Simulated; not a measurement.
# The antisite Mg_B in MgB2C2 (Pnnm) at charge 0

Aim: the structure, spin and electronic states of Mg_B in MgB2C2 (Pnnm) with charge 0. The model is a cell of 80 host atoms with 1 B taken out and 1 Mg put in.

Program: an electronic-structure code. Level of theory: plane-wave PAW DFT, PBEsol, r2SCAN and LDA; relaxation and single points of a defect supercell. Results are calculated unless marked as measured.

**1. The starting structure**

The cell holds 80 atoms: 17 Mg, 31 B and 32 C. Cell: a = 8.529 Å, b = 8.529 Å, c = 11.064 Å, α = 90.0°, β = 90.0°, γ = 65.6°. It derives from MgB2C2 (space group Pnnm). Nearest the centre at fractional (0.423, 0.807, 0.500): Mg49 at 0.00 Å, C59 at 1.57 Å, C54 at 1.59 Å, C34 at 1.59 Å, Mg44 at 2.42 Å, Mg22 at 2.44 Å, Mg42 at 2.44 Å, B28 at 2.71 Å.

Structure file:

```xyz
80
Lattice="4.6170 7.1710 0.0000 -4.6170 7.1710 0.0000 0.0000 0.0000 11.0636" Properties=species:S:1:pos:R:3 pbc="T T T"
Mg   -2.3085    3.5855    1.3829
Mg    2.3085    3.5855    1.3829
Mg    0.0000    0.0000    0.0000
Mg    0.0000    7.1710    0.0000
B    -0.5350    5.2320    1.3829
B    -0.5350   12.4030    1.3829
B     0.5350    1.9390    1.3829
B     0.5350    9.1100    1.3829
B    -1.7735    8.8175    0.0000
B     2.8435    8.8175    0.0000
B    -2.8435    5.5245    0.0000
B     1.7735    5.5245    0.0000
C    -0.9958    1.5835    1.3829
C    -0.9958    8.7545    1.3829
C     0.9958    5.5875    1.3829
C     0.9958   12.7585    1.3829
C    -1.3128    5.1690    0.0000
C     3.3043    5.1690    0.0000
C    -3.3043    9.1730    0.0000
C     1.3128    9.1730    0.0000
Mg   -2.3085    3.5855    4.1488
Mg    2.3085    3.5855    4.1488
Mg    0.0000    0.0000    2.7659
Mg    0.0000    7.1710    2.7659
B    -0.5350    5.2320    4.1488
B    -0.5350   12.4030    4.1488
B     0.5350    1.9390    4.1488
B     0.5350    9.1100    4.1488
B    -1.7735    8.8175    2.7659
B     2.8435    8.8175    2.7659
B    -2.8435    5.5245    2.7659
B     1.7735    5.5245    2.7659
C    -0.9958    1.5835    4.1488
C    -0.9958    8.7545    4.1488
C     0.9958    5.5875    4.1488
C     0.9958   12.7585    4.1488
C    -1.3128    5.1690    2.7659
C     3.3043    5.1690    2.7659
C    -3.3043    9.1730    2.7659
C     1.3128    9.1730    2.7659
Mg   -2.3085    3.5855    6.9147
Mg    2.3085    3.5855    6.9147
Mg    0.0000    0.0000    5.5318
Mg    0.0000    7.1710    5.5318
B    -0.5350    5.2320    6.9147
B    -0.5350   12.4030    6.9147
B     0.5350    1.9390    6.9147
B     0.5350    9.1100    6.9147
Mg   -1.7735    8.8175    5.5318
B     2.8435    8.8175    5.5318
B    -2.8435    5.5245    5.5318
B     1.7735    5.5245    5.5318
C    -0.9958    1.5835    6.9147
C    -0.9958    8.7545    6.9147
C     0.9958    5.5875    6.9147
C     0.9958   12.7585    6.9147
C    -1.3128    5.1690    5.5318
C     3.3043    5.1690    5.5318
C    -3.3043    9.1730    5.5318
C     1.3128    9.1730    5.5318
Mg   -2.3085    3.5855    9.6806
Mg    2.3085    3.5855    9.6806
Mg    0.0000    0.0000    8.2977
Mg    0.0000    7.1710    8.2977
B    -0.5350    5.2320    9.6806
B    -0.5350   12.4030    9.6806
B     0.5350    1.9390    9.6806
B     0.5350    9.1100    9.6806
B    -1.7735    8.8175    8.2977
B     2.8435    8.8175    8.2977
B    -2.8435    5.5245    8.2977
B     1.7735    5.5245    8.2977
C    -0.9958    1.5835    9.6806
C    -0.9958    8.7545    9.6806
C     0.9958    5.5875    9.6806
C     0.9958   12.7585    9.6806
C    -1.3128    5.1690    8.2977
C     3.3043    5.1690    8.2977
C    -3.3043    9.1730    8.2977
C     1.3128    9.1730    8.2977
```

Screening for the image-charge correction: ε∞ = (10.49, 6.47, 9.37), ε0 = (15.98, 10.31, 13.23), computed on the host (DFPT, PBEsol).

The cell's shortest repeat is 8.5 Å.

The total moment is held at 1 μB.

**2. Geometry, PBEsol**

The atoms start from small random displacements, which break the site symmetry. Forces are taken at the zone centre alone. The electron count is odd, so at least one spin is unpaired; this run locks the moment at 1 μB.

File q0_M1.relax/input.yaml:

```yaml
crystal:
  lattice:
    - [4.61704896, 7.1710112, 0.0]
    - [-4.61704896, 7.1710112, 0.0]
    - [0.0, 0.0, 2.76589616]
  atoms:
    - { symbol: Mg, position: [0.0, 0.5, 0.5] }
    - { symbol: Mg, position: [0.5, 0.0, 0.5] }
    - { symbol: Mg, position: [0.0, 0.0, 0.0] }
    - { symbol: Mg, position: [0.5, 0.5, 0.0] }
    - { symbol: B, position: [0.30686491, 0.42274145, 0.5] }
    - { symbol: B, position: [0.80686491, 0.92274145, 0.5] }
    - { symbol: B, position: [0.19313509, 0.07725855, 0.5] }
    - { symbol: B, position: [0.69313509, 0.57725855, 0.5] }
    - { symbol: B, position: [0.42274145, 0.80686491, 0.0] }
    - { symbol: B, position: [0.92274145, 0.30686491, 0.0] }
    - { symbol: B, position: [0.07725855, 0.69313509, 0.0] }
    - { symbol: B, position: [0.57725855, 0.19313509, 0.0] }
    - { symbol: C, position: [0.00257364, 0.21824658, 0.5] }
    - { symbol: C, position: [0.50257364, 0.71824658, 0.5] }
    - { symbol: C, position: [0.49742636, 0.28175342, 0.5] }
    - { symbol: C, position: [0.99742636, 0.78175342, 0.5] }
    - { symbol: C, position: [0.21824658, 0.50257364, 0.0] }
    - { symbol: C, position: [0.71824658, 0.00257364, 0.0] }
    - { symbol: C, position: [0.28175342, 0.99742636, 0.0] }
    - { symbol: C, position: [0.78175342, 0.49742636, 0.0] }
  supercell: [1, 1, 4]
  defects: [{ substitution: { at: 48, symbol: Mg } }]
basis:
  ecutwfc: 420
  xc_grid: 2
hamiltonian:
  xc: pbesol
kpoints:
  mp_grid: { grid: [1, 1, 1] }
magnetization:
  spin_polarized: true
  initial_magnetization: 1
  spin_locking: { lock_magnetization: hard }
scf:
  occupations: { method: fixed }
  max_iter: 100
output:
  forces: true
  charged_corrections:
    epsilon: [10.49, 6.47, 9.37]
    static_epsilon: [15.98, 10.31, 13.23]
relax:
  f_tol: 0.02
  max_steps: 80
  random_displacement: { seed: 1511 }
checkpoint:
  write: "../q0_M1.relax.run"
  compress: false
  write_wavefunctions: true
  write_every: 100000
```

The run is started by

```console
dft run input.yaml --threads 4 --pin off --max-ram 6594MiB --backend cpu --events-out ev --progress --plain --runs-dir out
```

Numbers of over 12 decimals in the logs are rounded to 6 here.

What it wrote:

```text
[... repeated set-up lines and file paths are left out, and long positions are rounded to six places ...]
Engine: dft, aarch64-unknown-linux-gnu
Pseudopotentials: kind: paw
Pseudopotential: Mg, paw, valence charge 10, recommended cutoff 420 eV (normal), Mg.paw
Pseudopotential: B, paw, valence charge 3, recommended cutoff 420 eV (normal), B.paw
Pseudopotential: C, paw, valence charge 4, recommended cutoff 420 eV (normal), C.paw
Functional definition: PBEsol
  exchange = pbesol_x
  correlation = pbesol_c
Crystal: 80 atoms, lattice volume = 732.606 Å³
Basis set: ecut = 420 eV, 14317 PW (Γ), exchange–correlation on 120×120×150 points (8 copies of the dense FFT grid, shifted against one another)
Bands: 276, of which v1, the nominal top of the filled ones, is band 196 counted from 1 (195 counted from 0)
Symmetry: 1 space group operations
k-points: 1
Non-local potential: Mg, projectors of the file, l = 0: 3, l = 1: 2, l = 2: 1
Non-local potential: B, projectors of the file, l = 0: 2, l = 1: 2, l = 2: 1
Non-local potential: C, projectors of the file, l = 0: 2, l = 1: 2, l = 2: 1
PAW form: soft (Blöchl's): semilocal exchange-correlation on the pseudo side does not see the compensation charge
PAW frozen core: Mg, regenerated for the run's functional, and the local potential with it (the file was generated under x = pbe(κ = 0.804, μ = 0.219515), c = pbe(β = 0.066725))
PAW frozen core: B, regenerated for the run's functional, and the local potential with it (the file was generated under x = pbe(κ = 0.804, μ = 0.219515), c = pbe(β = 0.066725))
PAW frozen core: C, regenerated for the run's functional, and the local potential with it (the file was generated under x = pbe(κ = 0.804, μ = 0.219515), c = pbe(β = 0.066725))
PAW one-centre angular grid: Mg, 110 points (default); XC on 64 Gauss nodes
PAW one-centre angular grid: B, 110 points (default); XC on 64 Gauss nodes
PAW one-centre angular grid: C, 110 points (default); XC on 64 Gauss nodes
Initial density: superposition of atomic densities (chi_scale 0.1, normalization cell, long waves kept (reshape's long-wave potential 0.27 eV rms))
Starting moments: Σ|m| = 1 μB on 80 of 80 sites
Initial wavefunctions: pseudopotential atomic-orbital guess
Functional: x = pbesol(κ = 0.804, μ = 0.123457), c = pbesol(β = 0.046)
SCF iter   1: F=—  HF=-45167.870532 eV  |F-HF|=—  |Δ(HF+E_count)|=         —  Δρ=5.86e-2 (↑5.85e-2 ↓5.86e-2)  dr2=1.34e2  dr2_m=3.14e-2  M=1.000 μB ∫|m|=1.007 μB  β_m=0.30  ethr=3.10e-3  ⟨swp⟩=5.0  Hψ=1658  notcnv=0  defer=150
preconditioner: auto → Resta (q_TF=auto, 2.457 Å⁻¹)  ε∞=3.8  [insulator: Δε(μ)=0.037 eV  Ē_g=13.163 eV  n_scr=194 (ndim 8)  ℏωp=21.9 eV  f_vac=0.000  ε∞_Penn≈3.8]
spin=Collinear: Resta preconditioning applied to the charge; magnetization (m = ρ↑ − ρ↓) channel mixes plain (no charge-response kernel on spin).
SCF iter   2: F=—  HF=-45142.073491 eV  |F-HF|=—  |Δ(HF+E_count)|=    2.58e1  Δρ=3.66e-2 (↑3.66e-2 ↓3.58e-2)  dr2=4.99e1  dr2_m=2.11e-2  M=1.000 μB ∫|m|=1.025 μB  β_m=0.52  ethr=3.10e-3  ⟨swp⟩=2.0  Hψ=832  notcnv=0  defer=150
SCF iter   3: F=—  HF=-45126.130756 eV  |F-HF|=—  |Δ(HF+E_count)|=    1.59e1  Δρ=1.22e-2 (↑8.53e-3 ↓1.22e-2)  dr2=4.06e0  dr2_m=1.05e-1  M=1.000 μB ∫|m|=1.118 μB  β_m=0.66  ethr=3.10e-3  ⟨swp⟩=3.0  Hψ=802  notcnv=0  defer=152
SCF iter   4: F=—  HF=-45125.675877 eV  |F-HF|=—  |Δ(HF+E_count)|=   4.55e-1  Δρ=9.11e-3 (↑5.00e-3 ↓9.11e-3)  dr2=3.11e0  dr2_m=4.85e-2  M=1.000 μB ∫|m|=1.103 μB  β_m=0.56  ethr=1.04e-3  ⟨swp⟩=2.0  Hψ=828  notcnv=0  defer=153
SCF iter   5: F=—  HF=-45125.190642 eV  |F-HF|=—  |Δ(HF+E_count)|=   4.85e-1  Δρ=2.94e-3 (↑1.64e-3 ↓2.94e-3)  dr2=1.98e-1  dr2_m=9.61e-3  M=1.000 μB ∫|m|=1.121 μB  β_m=0.70  ethr=7.94e-4  ⟨swp⟩=2.0  Hψ=607  notcnv=0  defer=156
SCF iter   6: F=—  HF=-45125.188337 eV  |F-HF|=—  |Δ(HF+E_count)|=   2.31e-3  Δρ=1.94e-3 (↑1.15e-3 ↓1.94e-3)  dr2=1.14e-1  dr2_m=3.60e-3  M=1.000 μB ∫|m|=1.134 μB  β_m=0.64  ethr=5.05e-5  ⟨swp⟩=2.5  Hψ=834  notcnv=0  defer=157
SCF iter   7: F=—  HF=-45125.180822 eV  |F-HF|=—  |Δ(HF+E_count)|=   7.51e-3  Δρ=5.38e-4 (↑3.96e-4 ↓5.38e-4)  dr2=1.07e-2  dr2_m=3.38e-4  M=1.000 μB ∫|m|=1.138 μB  β_m=0.63  ethr=2.92e-5  ⟨swp⟩=3.0  Hψ=606  notcnv=0  defer=157
SCF iter   8: F=—  HF=-45125.181143 eV  |F-HF|=—  |Δ(HF+E_count)|=   3.21e-4  Δρ=1.79e-4 (↑1.58e-4 ↓1.79e-4)  dr2=1.13e-3  dr2_m=1.79e-5  M=1.000 μB ∫|m|=1.141 μB  β_m=0.71  ethr=2.73e-6  ⟨swp⟩=2.0  Hψ=589  notcnv=0  defer=157
SCF iter   9: F=—  HF=-45125.181749 eV  |F-HF|=—  |Δ(HF+E_count)|=   6.06e-4  Δρ=9.61e-5 (↑6.31e-5 ↓9.61e-5)  dr2=2.01e-4  dr2_m=1.19e-5  M=1.000 μB ∫|m|=1.142 μB  β_m=0.79  ethr=2.89e-7  ⟨swp⟩=2.0  Hψ=745  notcnv=0  defer=152
SCF iter  10: F=—  HF=-45125.181819 eV  |F-HF|=—  |Δ(HF+E_count)|=   6.98e-5  Δρ=2.44e-5 (↑2.08e-5 ↓2.44e-5)  dr2=2.13e-5  dr2_m=3.08e-7  M=1.000 μB ∫|m|=1.142 μB  β_m=0.74  ethr=5.13e-8  ⟨swp⟩=2.0  Hψ=639  notcnv=0  defer=155
SCF iter  11: F=—  HF=-45125.181822 eV  |F-HF|=—  |Δ(HF+E_count)|=   2.41e-6  Δρ=9.86e-6 (↑6.34e-6 ↓9.86e-6)  dr2=2.64e-6  dr2_m=1.35e-7  M=1.000 μB ∫|m|=1.142 μB  β_m=0.77  ethr=2.56e-9  ⟨swp⟩=3.5  Hψ=1209  notcnv=0
SCF iter  12: F=-45125.181822 eV  HF=-45125.181822 eV  |F-HF|=2.41e-8  |Δ(HF+E_count)|=   3.70e-7  Δρ=2.75e-6 (↑2.27e-6 ↓2.75e-6)  dr2=1.81e-7  dr2_m=1.54e-8  M=1.000 μB ∫|m|=1.142 μB  ethr=6.76e-10  ⟨swp⟩=3.0  Hψ=974  notcnv=0
SCF 1 converged in 12 iterations: F = -45125.181822 eV  dr2 = 1.81e-7
  greatest PAW one-centre occupation: 1.007 electrons in one spin orbital (limit 2), on the Mg atom at site 48 (counted from 0), in its partial waves of l = 1
relax step   1: F+E_penalty+E_count = -45125.18182196 eV  Δ(F+E_penalty+E_count) = +0.000e0 eV  max|allowed force component| = 1.884e1 eV/Å  Δτ_max = 0.0000 Å  (12 SCF iters, dr2 threshold 1.00e-5 eV, accepted)
[... the SCF cycles and remarks between the steps are left out from here to the last step ...]
relax step   2: F+E_penalty+E_count = -45134.86025716 eV  Δ(F+E_penalty+E_count) = -9.678e0 eV  max|allowed force component| = 9.145e0 eV/Å  Δτ_max = 0.1918 Å  (7 SCF iters, dr2 threshold 1.00e-4 eV, accepted)
relax step   3: F+E_penalty+E_count = -45138.65213650 eV  Δ(F+E_penalty+E_count) = -3.792e0 eV  max|allowed force component| = 3.083e0 eV/Å  Δτ_max = 0.1974 Å  (7 SCF iters, dr2 threshold 1.00e-4 eV, accepted)
relax step   4: F+E_penalty+E_count = -45139.52678439 eV  Δ(F+E_penalty+E_count) = -8.746e-1 eV  max|allowed force component| = 1.810e0 eV/Å  Δτ_max = 0.1949 Å  (6 SCF iters, dr2 threshold 1.00e-4 eV, accepted)
relax step   5: F+E_penalty+E_count = -45139.98363708 eV  Δ(F+E_penalty+E_count) = -4.569e-1 eV  max|allowed force component| = 1.511e0 eV/Å  Δτ_max = 0.2000 Å  (5 SCF iters, dr2 threshold 1.00e-4 eV, accepted)
relax step   6: F+E_penalty+E_count = -45140.41751320 eV  Δ(F+E_penalty+E_count) = -4.339e-1 eV  max|allowed force component| = 6.883e-1 eV/Å  Δτ_max = 0.1949 Å  (6 SCF iters, dr2 threshold 1.00e-4 eV, accepted)
relax step   7: F+E_penalty+E_count = -45140.68211315 eV  Δ(F+E_penalty+E_count) = -2.646e-1 eV  max|allowed force component| = 2.738e-1 eV/Å  Δτ_max = 0.2000 Å  (6 SCF iters, dr2 threshold 9.83e-5 eV, accepted)
relax step   8: F+E_penalty+E_count = -45140.73263024 eV  Δ(F+E_penalty+E_count) = -5.052e-2 eV  max|allowed force component| = 7.469e-2 eV/Å  Δτ_max = 0.0908 Å  (6 SCF iters, dr2 threshold 1.19e-5 eV, accepted)
relax step   9: F+E_penalty+E_count = -45140.73458426 eV  Δ(F+E_penalty+E_count) = -1.954e-3 eV  max|allowed force component| = 2.638e-2 eV/Å  Δτ_max = 0.0137 Å  (6 SCF iters, dr2 threshold 4.15e-7 eV, accepted)
SCF iter   1: F=—  HF=-45140.734790 eV  |F-HF|=—  |Δ(HF+E_count)|=         —  Δρ=1.38e-4 (↑1.38e-4 ↓1.35e-4)  dr2=5.27e-4  dr2_m=1.48e-6  M=1.000 μB ∫|m|=1.136 μB  β_m=0.30  ethr=1.41e-6  ⟨swp⟩=4.0  Hψ=938  notcnv=0  defer=156
SCF iter   2: F=—  HF=-45140.734678 eV  |F-HF|=—  |Δ(HF+E_count)|=   1.12e-4  Δρ=9.47e-5 (↑9.47e-5 ↓9.25e-5)  dr2=2.30e-4  dr2_m=7.46e-7  M=1.000 μB ∫|m|=1.136 μB  β_m=0.59  ethr=1.35e-7  ⟨swp⟩=1.0  Hψ=568  notcnv=0  defer=152
SCF iter   3: F=—  HF=-45140.734610 eV  |F-HF|=—  |Δ(HF+E_count)|=   6.80e-5  Δρ=1.21e-5 (↑1.14e-5 ↓1.21e-5)  dr2=3.37e-6  dr2_m=3.19e-8  M=1.000 μB ∫|m|=1.136 μB  β_m=0.62  ethr=5.88e-8  ⟨swp⟩=2.0  Hψ=653  notcnv=0  defer=152
SCF iter   4: F=—  HF=-45140.734838 eV  |F-HF|=—  |Δ(HF+E_count)|=   2.28e-4  Δρ=4.76e-6 (↑4.65e-6 ↓4.76e-6)  dr2=5.08e-7  dr2_m=3.38e-9  M=1.000 μB ∫|m|=1.136 μB  β_m=0.72  ethr=8.62e-10  ⟨swp⟩=2.0  Hψ=655  notcnv=0  defer=152
SCF iter   5: F=—  HF=-45140.734838 eV  |F-HF|=—  |Δ(HF+E_count)|=   1.18e-9  Δρ=1.82e-6 (↑1.29e-6 ↓1.82e-6)  dr2=1.18e-7  dr2_m=1.48e-9  M=1.000 μB ∫|m|=1.136 μB  β_m=0.71  ethr=2.56e-11  ⟨swp⟩=4.0  Hψ=1364  notcnv=0
SCF iter   6: F=-45140.734838 eV  HF=-45140.734838 eV  |F-HF|=3.86e-9  |Δ(HF+E_count)|=   1.02e-8  Δρ=5.18e-7 (↑4.69e-7 ↓5.18e-7)  dr2=9.64e-9  dr2_m=5.56e-11  M=1.000 μB ∫|m|=1.136 μB  ethr=2.56e-11  ⟨swp⟩=3.5  Hψ=1180  notcnv=0
SCF 10 converged in 6 iterations: F = -45140.734838 eV  dr2 = 9.64e-9
relax step  10: F+E_penalty+E_count = -45140.73483752 eV  Δ(F+E_penalty+E_count) = -2.533e-4 eV  max|allowed force component| = 7.595e-3 eV/Å  Δτ_max = 0.0027 Å  (6 SCF iters, accepted)
NSCF: frozen V_eff on 1 k-points
the band table was solved once a step of the walk had ended and its energy, with any forces and stress, was formed, with the checks that follow a solve (2569 applications of the Hamiltonian). They found nothing against the state; [...]
SCF converged after 6 iterations
Stability checked in part: among states of this total moment the steps that led to this state did not find it unstable. No probe was made; neither looks for a lower state of another moment (fixed_total_moment; see scf.lower_state_search)
Magnetization: 1.0000 μB (196.0000 up, 195.0000 down)
Absolute magnetization: 1.1384 μB (∫|ρ↑−ρ↓|, with the PAW one-centre terms)
Spin contamination: 0.0035 ħ² per cell (⟨S²⟩ above its minimum at these occupations)
Per-site moments (μB) at R_I (Å): [(0.00103117, 0.939309), (-9.90146613487862e-6, 0.947170), (0.000113267, 0.951544), [... 77 left out ...]
Free energy (F): -45140.734838 eV
Harris-Foulkes:  -45140.734838 eV  (|F-HF|=3.86e-9)
Internal energy: -45140.734838 eV  (E = F + TS)
E sigma→0 (E₀):  -45140.734838 eV
Fermi energy:    8.515731 (↑ 8.515731, ↓ 8.366627) eV
--- Per-component energies (eV) ---
  E_band       = -5126.914377
  E_kinetic    = 5726.057121
  E_local      = -31377.742556  (includes V_loc(G=0)·N_el)
  E_nonlocal   = 2855.632623
  E_hartree    = 11074.484123
  E_xc         = -3035.783234
  E_vxc        = -3752.039846  (∫ρ·V_xc dr)
  E_paw        = -10157.292069  (= ΣΔE_a)
  E_vpaw       = -727.791249  (= ΣTr[D̂ρ^β])
  E_aug_tail   = 0.000134  (compensation charges beyond the density's cutoff)
  E_ewald      = -20228.222893
  E_core_change = 2.131914  (= ΣΔE_core)
  E_smearing   = -0.000000  (= −TS)
  E_closure    = -0.000000  (closes the sum)
  Σ components = -45140.734838   (vs F -45140.734838, Δ=0.00e0)
--- Forces (eV/Å), atoms counted from 1 ---
  atom   1  Mg     0.00126637     0.00158802    -0.00010634
  atom   2  Mg     0.00206064     0.00229349    -0.00084703
  [... 19 atoms left out ...]
  atom  22  Mg     0.00428680     0.00263520    -0.00151069
  [... 5 atoms left out ...]
  atom  28  B     -0.00453229    -0.00043153    -0.00138250
  [... 5 atoms left out ...]
  atom  34  C      0.00034351     0.00500631    -0.00024401
  [... 7 atoms left out ...]
  atom  42  Mg     0.00250084     0.00255530     0.00050157
  [... 1 atom left out ...]
  atom  44  Mg     0.00128601    -0.00022611    -0.00087819
  [... 2 atoms left out ...]
  atom  47  B     -0.00326674     0.00172571     0.00110030
  atom  48  B     -0.00291377     0.00004733    -0.00126953
  atom  49  Mg    -0.00039582    -0.00125700    -0.00045401
  [... 4 atoms left out ...]
  atom  54  C      0.00075672     0.00452962     0.00078063
  [... 4 atoms left out ...]
  atom  59  C      0.00111174     0.00044341     0.00075052
  [... 21 atoms left out ...]
  max |Σ_I F_I| component: 5.69e-5 eV/Å
--- Band table (eV) ---
  k-point 0 ↑: bands = ["-66.7412", "-66.7052", "-66.7019", "-66.6138", [... 268 left out ...] "17.3962", "17.5158", "17.6208", "17.7264"]
  k-point 0 ↓: bands = ["-66.7412", "-66.7054", "-66.7021", "-66.6137", [... 268 left out ...] "17.4175", "17.5311", "17.6333", "17.7384"]
--- Relaxed structure (10 steps of the walk, 10 accepted, 0 SCFs on fresh bases) ---
  F+E_penalty+E_count = -45140.73483752 eV   max|allowed force component| = 7.595e-3 eV/Å
  atoms:
    - { symbol: Mg, position: [0.004046, 0.501361, 0.124051] }
    - { symbol: Mg, position: [0.499206, -0.002431, 0.125571] }
    [... 19 atoms left out ...]
    - { symbol: Mg, position: [0.502956, -0.023653, 0.379142] }
    [... 5 atoms left out ...]
    - { symbol: B, position: [0.694872, 0.587209, 0.372266] }
    [... 5 atoms left out ...]
    - { symbol: C, position: [0.503202, 0.700295, 0.363758] }
    [... 7 atoms left out ...]
    - { symbol: Mg, position: [0.503013, -0.023754, 0.620065] }
    [... 1 atom left out ...]
    - { symbol: Mg, position: [0.541298, 0.470808, 0.499617] }
    [... 2 atoms left out ...]
    - { symbol: B, position: [0.189779, 0.093844, 0.622937] }
    - { symbol: B, position: [0.694867, 0.587209, 0.626973] }
    - { symbol: Mg, position: [0.305551, 0.792976, 0.499616] }
    [... 4 atoms left out ...]
    - { symbol: C, position: [0.503195, 0.700287, 0.635459] }
    [... 4 atoms left out ...]
    - { symbol: C, position: [0.282718, 1.050630, 0.499608] }
    [... 21 atoms left out ...]
```

Elapsed: 69 s, on 4 threads of Arm Neoverse V2, shared host; peak memory 1.4 GiB.

The steps of the relaxation:

```
step  energy less that of the first step (eV)  largest force component (eV/Å)
   1                                   0.0000                         18.8383
   2                                  -9.6784                          9.1452
   3                                 -13.4703                          3.0827
   4                                 -14.3450                          1.8102
   5                                 -14.8018                          1.5111
   6                                 -15.2357                          0.6883
   7                                 -15.5003                          0.2738
   8                                 -15.5508                          0.0747
   9                                 -15.5528                          0.0264
  10                                 -15.5530                          0.0076
```

The atoms that moved most (Å, from the sites as typed, ahead of the random displacement, the mean shift of all atoms taken out):

```
atom      dx      dy      dz  length
Mg49  -0.476  -0.938   0.000   1.052
 C59  -0.241   0.391   0.000   0.459
Mg43  -0.375  -0.066   0.000   0.380
Mg44   0.326   0.089   0.000   0.338
Mg42   0.124  -0.146  -0.050   0.198
Mg22   0.123  -0.146   0.050   0.198
 C54   0.086  -0.122   0.120   0.192
 C34   0.086  -0.122  -0.120   0.192
```

The largest force component ends at 0.0076 eV/Å, within the tolerance of 0.02 eV/Å. The energy fell by 15.55 eV, counted from the randomly displaced start.

Neighbours of Mg49 at the end:

```
atom  distance (Å)
 C59         2.124
 C54         2.150
 C34         2.150
 B51         2.408
Mg44         2.649
 B47         2.706
 B27         2.706
 C57         2.779
```

(Part 1 of 3 ends here.)

[Logs are printed without paths, hosts, clocks, repeated set-up lines and the standing remarks that a program may print on its own settings, such as how far it seeks lower states.]

[Hosts, paths, dates, database ids (printed as entryN), source tags and the programs' standing remarks are cut or masked in the printed files.]

[A defect's name tells the site on which it was built; relaxed atoms can leave that site.]

[For some hosts the program warned that the k-mesh of the response run may be too coarse for force constants and the static dielectric constant; such warnings are not shown here.]
